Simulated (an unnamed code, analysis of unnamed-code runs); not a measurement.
# A hop of Li in Li5NCl2 (R-3m), charge +1, part 4 of 4

Aim: the barrier of one jump in Li5NCl2 (R-3m) at charge +1: Li_i hop between interstitial places. The model is a cell of 72 host atoms with 1 Li put in; Li is the atom that moves.

unnamed code; plane-wave PAW DFT, PBEsol; nudged elastic band between two relaxed defect structures at fixed charge in a uniform background.

So far: Set-up; Relaxation of the start point, charge +1; Relaxation of the end point, charge +1; Nudged elastic band, charge +1.

## 4. Nudged elastic band, charge +1 (continued)

Images along the path:

```
image  path (Å)  energy (eV)      Li73: x, y, z (Å)
    0     0.000       0.0000  -10.802, 6.235, 4.158
    1     0.544       0.0466  -10.857, 6.024, 4.235
    2     1.088       0.1728  -10.974, 5.772, 4.371
    3     1.631       0.2824  -11.189, 5.466, 4.561
    4     2.175       0.2615  -11.426, 5.217, 4.718
    5     2.719       0.2847  -11.216, 4.942, 4.890
    6     3.266       0.1808  -11.005, 4.632, 5.079
    7     3.814       0.0496  -10.884, 4.380, 5.213
    8     4.362       0.0001  -10.829, 4.177, 5.294
```

Read from the output:

* free energy: -31923.4071 eV
* barrier forward: 0.2847 eV
* barrier backward: 0.2846 eV
* end less start: 9.84e-5 eV
* hop length: 2.351 Å

Track of the atom that was set to move:

```
image   x (Å)  y (Å)  z (Å)  nearest neighbour  distance (Å)
    0   -10.8  6.235  4.158                 Cl         2.168
    1  -10.86  6.024  4.235                 Cl         2.172
    2  -10.97  5.772  4.371                 Cl         2.178
    3  -11.19  5.466  4.561                 Cl         2.182
    4  -11.43  5.217  4.718                 Cl         2.191
    5  -11.22  4.942   4.89                 Cl         2.178
    6  -11.01  4.632  5.079                 Cl         2.175
    7  -10.88   4.38  5.213                 Cl         2.171
    8  -10.83  4.177  5.294                 Cl         2.168
```

The band met its tolerance of 0.03 eV/Å after 12 iterations, with image 5 on top (the start counts as 0). Li73, which moves farthest between the ends, has 4 Cl at 2.17 to 2.22 Å and 1 Li at 2.43 Å nearest at the start and 3 Cl at 2.18 to 2.31 Å and 1 Li at 2.42 Å at the top. The path has 2 maxima, and only the highest was climbed; it lies 0.02 eV above the dip at image 4.

## 5. Single point at the start point, PBEsol, denser k-mesh

Three single points on a mesh of more k-points (start, top, end) test the sampling. The start is shown; top and end are run alike.

This step: plane-wave PAW DFT, PBEsol; single point of a defect supercell on a structure of the PBEsol path.

Input file qp1.start.mesh/input.yaml:

```yaml
crystal:
  lattice:
    - [-5.40730521, 9.36572736, -2.0e-08]
    - [-10.81461042, 0.0, 0.0]
    - [-1.80243507, 1.04063639, 9.46197695]
  atoms:
    - { symbol: Li, position: [0.16594135, 0.16627786, 0.49828727] }
    - { symbol: Li, position: [0.02134941, 0.02163593, 0.80169347] }
    - { symbol: Li, position: [0.3113356, 0.31169988, 0.19926892] }
    - { symbol: Li, position: [0.1084339, 0.10874327, 0.02287467] }
    - { symbol: Li, position: [0.2243038, 0.22460047, 0.98093597] }
    - { symbol: "N", position: [-0.00042064, -0.00012128, 0.00176357] }
    - { symbol: Cl, position: [0.261334, 0.26157552, 0.64988602] }
    - { symbol: Cl, position: [0.07214001, 0.07241377, 0.34649558] }
    - { symbol: Li, position: [0.16605999, 0.50144432, 0.49827229] }
    - { symbol: Li, position: [0.02691239, 0.35177826, 0.79992809] }
    - { symbol: Li, position: [0.31126828, 0.64404984, 0.19879266] }
    - { symbol: Li, position: [0.10795619, 0.44248466, 0.02253954] }
    - { symbol: Li, position: [0.22451348, 0.55770287, 0.97762483] }
    - { symbol: "N", position: [-6.781e-05, 0.33331355, -0.00024169] }
    - { symbol: Cl, position: [0.25758484, 0.59494333, 0.6550711] }
    - { symbol: Cl, position: [0.07541496, 0.40450123, 0.34266727] }
    - { symbol: Li, position: [0.16025333, 0.83632856, 0.50184077] }
    - { symbol: Li, position: [0.02221267, 0.69078729, 0.80003327] }
    - { symbol: Li, position: [0.31071252, 0.97813246, 0.19959985] }
    - { symbol: Li, position: [0.10850548, 0.7749686, 0.02338451] }
    - { symbol: Li, position: [0.22284735, 0.89206481, 0.97998898] }
    - { symbol: "N", position: [-0.00046785, 0.6670764, -8.503e-05] }
    - { symbol: Cl, position: [0.25782849, 0.93006432, 0.65463234] }
    - { symbol: Cl, position: [0.07224812, 0.73879691, 0.34634101] }
    - { symbol: Li, position: [0.50113652, 0.16637107, 0.49828401] }
    - { symbol: Li, position: [0.35144529, 0.02722811, 0.79993426] }
    - { symbol: Li, position: [0.64374242, 0.31159411, 0.19880043] }
    - { symbol: Li, position: [0.44217419, 0.10826375, 0.02256195] }
    - { symbol: Li, position: [0.55738852, 0.2248284, 0.97758951] }
    - { symbol: "N", position: [0.3330154, 0.00023152, -0.00023331] }
    - { symbol: Cl, position: [0.59469523, 0.25779799, 0.65509452] }
    - { symbol: Cl, position: [0.40420766, 0.07577892, 0.34261518] }
    - { symbol: Li, position: [0.47521333, 0.47539394, 0.51399328] }
    - { symbol: Li, position: [0.3531341, 0.35345466, 0.80036587] }
    - { symbol: Li, position: [0.64576549, 0.64606514, 0.1824465] }
    - { symbol: Li, position: [0.44218747, 0.44249263, 0.02072638] }
    - { symbol: Li, position: [0.55833478, 0.55863491, 0.97040212] }
    - { symbol: "N", position: [0.33299196, 0.33331931, 3.237e-05] }
    - { symbol: Cl, position: [0.59123182, 0.59137017, 0.66853744] }
    - { symbol: Cl, position: [0.40433321, 0.40465747, 0.34317974] }
    - { symbol: Li, position: [0.47608086, 0.87760675, 0.51337338] }
    - { symbol: Li, position: [0.34900631, 0.6921988, 0.79919913] }
    - { symbol: Li, position: [0.64410183, 0.97881598, 0.19979408] }
    - { symbol: Li, position: [0.44192838, 0.77682552, 0.0130956] }
    - { symbol: Li, position: [0.55788312, 0.89269599, 0.97381985] }
    - { symbol: "N", position: [0.33283586, 0.66743111, -0.00115474] }
    - { symbol: Cl, position: [0.59435905, 0.93090124, 0.65422035] }
    - { symbol: Cl, position: [0.40774863, 0.73667857, 0.34973456] }
    - { symbol: Li, position: [0.83604608, 0.16053336, 0.50184521] }
    - { symbol: Li, position: [0.69045443, 0.02254051, 0.80005917] }
    - { symbol: Li, position: [0.97779834, 0.31105297, 0.19959013] }
    - { symbol: Li, position: [0.77464668, 0.1088167, 0.02342352] }
    - { symbol: Li, position: [0.89177022, 0.22313269, 0.97995808] }
    - { symbol: "N", position: [0.66676747, -0.00016201, -6.543e-05] }
    - { symbol: Cl, position: [0.92982002, 0.25803596, 0.65465831] }
    - { symbol: Cl, position: [0.73850714, 0.0725721, 0.34633478] }
    - { symbol: Li, position: [0.87719431, 0.47637808, 0.51346629] }
    - { symbol: Li, position: [0.69189933, 0.34928649, 0.79921436] }
    - { symbol: Li, position: [0.97852663, 0.64440524, 0.19978407] }
    - { symbol: Li, position: [0.77653027, 0.44222609, 0.01308759] }
    - { symbol: Li, position: [0.89238468, 0.55820132, 0.97379176] }
    - { symbol: "N", position: [0.66712219, 0.33313906, -0.00114868] }
    - { symbol: Cl, position: [0.93066159, 0.59455775, 0.65425475] }
    - { symbol: Cl, position: [0.7363606, 0.40802547, 0.34980433] }
    - { symbol: Li, position: [0.83642183, 0.83673184, 0.50185027] }
    - { symbol: Li, position: [0.69165535, 0.69203045, 0.79155537] }
    - { symbol: Li, position: [0.97747855, 0.97778202, 0.2021389] }
    - { symbol: Li, position: [0.77635374, 0.77665765, 0.01507327] }
    - { symbol: Li, position: [0.89150109, 0.89182302, 0.98041818] }
    - { symbol: "N", position: [0.66806376, 0.66835747, -0.01053628] }
    - { symbol: Cl, position: [0.92761013, 0.92789295, 0.65485799] }
    - { symbol: Cl, position: [0.73638397, 0.73669086, 0.35124047] }
    - { symbol: Li, position: [0.61685289, 0.6171933, 0.43939158] }
total_charge: 1
basis:
  ecutwfc: 420
  xc_grid: 2
hamiltonian:
  xc: pbesol
kpoints:
  mp_grid: { grid: [2, 2, 2], shift: [0.5, 0.5, 0.5] }
scf:
  occupations: { method: fixed }
  max_iter: 120
output:
  forces: true
  eigenvalues: true
checkpoint:
  write: "../qp1.start.mesh.run"
  compress: false
  write_wavefunctions: false
  write_every: 100000
```

On the command line:

```sh
dft run input.yaml --threads 4 --pin off --max-ram 7536MiB --backend cpu --events-out ev --progress --plain --runs-dir out
```

Numbers of over 12 decimals in the logs are rounded to 6 here.

Output:

```text
[...]
Crystal: 73 atoms, lattice volume = 958.372 Å³
Basis set: ecut = 420 eV, 18707 PW (Γ), exchange–correlation on 150×150×144 points (8 copies of the dense FFT grid, shifted against one another)
Bands: 227, of which v1, the nominal top of the filled ones, is band 154 counted from 1 (153 counted from 0)
Symmetry: 1 space group operations
[...]
k-points: 4 of 8 (time reversal used)
[...]
SCF iter   1: F=—  HF=-31924.493242 eV  |F-HF|=—  |Δ(HF+E_count)|=         —  Δρ=2.89e-3  dr2=1.95e-1  ethr=1.77e-3  ⟨swp⟩=4.5  Hψ=3150  notcnv=0  defer=280
[...]
SCF iter   9: F=-31924.405476 eV  HF=-31924.405476 eV  |F-HF|=5.61e-8  |Δ(HF+E_count)|=   6.48e-8  Δρ=2.39e-6  dr2=6.95e-8  ethr=3.25e-11  ⟨swp⟩=14.0  Hψ=2959  notcnv=0
SCF 1 converged in 9 iterations: F = -31924.405476 eV  dr2 = 6.95e-8
[...]
SCF converged after 9 iterations
Free energy (F): -31924.405476 eV
[...]
Internal energy: -31924.405476 eV  (E = F + TS)
E sigma→0 (E₀):  -31924.405476 eV
Fermi energy:    4.663039 eV
[...]
--- Forces (eV/Å), atoms counted from 1 ---
  atom   1  Li     0.00022255     0.00020288    -0.00112446
  atom   2  Li    -0.00613406     0.00386003     0.00432698
  [... 12 atoms left out ...]
  atom  15  Cl     0.00797587    -0.01130340     0.01462953
  [... 7 atoms left out ...]
  atom  23  Cl     0.01344352    -0.00959966     0.01571715
  [... 9 atoms left out ...]
  atom  33  Li    -0.00646841     0.00336059    -0.00343054
  [... 5 atoms left out ...]
  atom  39  Cl    -0.00179836    -0.00012890    -0.00389001
  [... 1 atom left out ...]
  atom  41  Li     0.00636839     0.00352297    -0.00275012
  atom  42  Li    -0.00568234     0.00355189     0.00696509
  [... 5 atoms left out ...]
  atom  48  Cl    -0.01404821    -0.01322649    -0.01992427
  [... 15 atoms left out ...]
  atom  64  Cl     0.00382481     0.01838381    -0.02046156
  [... 7 atoms left out ...]
  atom  72  Cl    -0.02759016     0.01580780    -0.02771795
  atom  73  Li     0.00079750    -0.00039900     0.00926630
  max |Σ_I F_I| component: 8.25e-5 eV/Å
--- Band table (eV) ---
[...]
[... further k-points left out ...]
```

It took 9.9 s on 4 threads of AMD EPYC 9R45, shared host; peak memory 3.8 GiB; 35 s of CPU time.

Read from the output:

```
free energy : -31924.4055 eV
```

## 6. Barrier from single points, PBEsol, denser k-mesh

Analysis of the runs above: barrier from PBEsol single points on the PBEsol path.

It gives:

```yaml
barrier_forward: 0.3280 eV
barrier_backward: 0.3272 eV
end_less_start: 8.19e-4 eV
```

This gives 0.328 eV against the band's 0.285 eV (backward 0.327 against 0.285 eV), so the sampling matters here.

## 7. Single point at the start point, r2SCAN

Three single points with a meta-GGA, at its higher cutoff of 500 eV, show what it does to the barrier on the path found. The start is shown; top and end are run alike.

This step: plane-wave PAW DFT, r2SCAN; single point of a defect supercell on a structure of the PBEsol path.

qp1.start.r2scan/input.yaml, as its differences from qp1.start.mesh/input.yaml of step 5:

```diff
@@ -81,8 +81,8 @@
 basis:
-  ecutwfc: 420
+  ecutwfc: 500
   xc_grid: 2
 hamiltonian:
-  xc: pbesol
+  xc: r2scan
 kpoints:
-  mp_grid: { grid: [2, 2, 2], shift: [0.5, 0.5, 0.5] }
+  mp_grid: { grid: [1, 1, 1] }
 scf:
@@ -94,3 +94,3 @@
 checkpoint:
-  write: "../qp1.start.mesh.run"
+  write: "../qp1.start.r2scan.run"
   compress: false
```

Output:

```text
[...]
Crystal: 73 atoms, lattice volume = 958.372 Å³
Basis set: ecut = 500 eV, 24323 PW (Γ), exchange–correlation on 160×160×144 points (8 copies of the dense FFT grid, shifted against one another)
Bands: 227, of which v1, the nominal top of the filled ones, is band 154 counted from 1 (153 counted from 0)
Symmetry: 1 space group operations
[...]
k-points: 1
[...]
SCF iter   1: F=—  HF=-32496.815958 eV  |F-HF|=—  |Δ(HF+E_count)|=         —  Δρ=8.32e-3  dr2=1.09e0  dr2_τ=9.14e-1  ethr=1.77e-3  ⟨swp⟩=5.0  Hψ=767  notcnv=0  defer=68
[...]
SCF iter   9: F=-32497.839891 eV  HF=-32497.839891 eV  |F-HF|=9.08e-9  |Δ(HF+E_count)|=   6.86e-8  Δρ=1.55e-6  dr2=2.78e-8  dr2_τ=8.40e-10  ethr=3.25e-11  ⟨swp⟩=14.0  Hψ=753  notcnv=0
SCF 1 converged in 9 iterations: F = -32497.839891 eV  dr2 = 2.78e-8
[...]
SCF converged after 9 iterations
Free energy (F): -32497.839891 eV
[...]
Internal energy: -32497.839891 eV  (E = F + TS)
E sigma→0 (E₀):  -32497.839891 eV
Fermi energy:    4.768608 eV
[...]
--- Forces (eV/Å), atoms counted from 1 ---
  atom   1  Li     0.00194505    -0.00082865    -0.00228749
  atom   2  Li    -0.00066518     0.00066612     0.02084086
  [... 12 atoms left out ...]
  atom  15  Cl    -0.00013425     0.01033492     0.03085998
  [... 7 atoms left out ...]
  atom  23  Cl     0.00458630     0.01151348     0.03061570
  [... 9 atoms left out ...]
  atom  33  Li    -0.00121498     0.00032820     0.00029429
  [... 5 atoms left out ...]
  atom  39  Cl    -0.00544410     0.00176410    -0.00238178
  [... 1 atom left out ...]
  atom  41  Li     0.00088223     0.00087597    -0.00098462
  atom  42  Li    -0.00134630     0.00597829     0.02933241
  [... 5 atoms left out ...]
  atom  48  Cl    -0.00534989    -0.00471146    -0.02990693
  [... 15 atoms left out ...]
  atom  64  Cl     0.00082208     0.00655722    -0.03051023
  [... 7 atoms left out ...]
  atom  72  Cl    -0.00788637     0.00437970    -0.03110391
  atom  73  Li     0.00102546    -0.00048017    -0.00657232
  max |Σ_I F_I| component: 9.16e-3 eV/Å
--- Band table (eV) ---
[...]
```

Run time: 4.4 s. Hardware: 4 threads; peak memory 1.5 GiB.

Read from the output:

| Quantity | Value |
| --- | --- |
| free energy | -32497.8399 eV |

## 8. Barrier from single points, r2SCAN

Analysis of the runs above: barrier from r2SCAN single points on the PBEsol path.

It gives:

```yaml
barrier_forward: 0.3429 eV
barrier_backward: 0.3431 eV
end_less_start: -2.34e-4 eV
```

This gives 0.343 eV against the band's 0.285 eV.

## 9. What came out

| Quantity | Value |
| --- | --- |
| barrier forward | 0.28 eV (in doubt, see below) |
| barrier backward | 0.28 eV |
| end less start | 0.00 eV |
| hop length | 2.35 Å |
| band iterations, as the log counts them | 12 |
| barrier from single points, PBEsol, denser k-mesh | 0.33 eV (in doubt, see below) |
| barrier from single points, r2SCAN | 0.34 eV (in doubt, see below) |

**Reading.** The top of the band lies 0.28 eV above the start and 0.28 eV above the end, which are alike in energy and neighbours. The path has 2 maxima, and only the highest was climbed; it lies 0.02 eV above the dip at image 4. On the mesh of more k-points the top lies 0.33 eV above the start and 0.33 eV above the end, so the band's own sampling is not converged. Across functionals on this path (PBEsol 0.285 and r2SCAN 0.343 eV) the forward values spread by 0.058 eV. The order of the top as a saddle was not checked for all atoms, so a bent path could be lower. No image-charge correction is applied; it largely cancels along a path if the charge stays localised alike. What this leaves open: sampling at the zone centre alone can move energies of charged and open-shell states by tenths of an eV or more in cells of this size.

[Logs are printed without paths, hosts, clocks, repeated set-up lines and the standing remarks that a program may print on its own settings, such as how far it seeks lower states.]

[Hosts, paths, dates, database ids (printed as entryN), source tags and the programs' standing remarks are cut or masked in the printed files.]
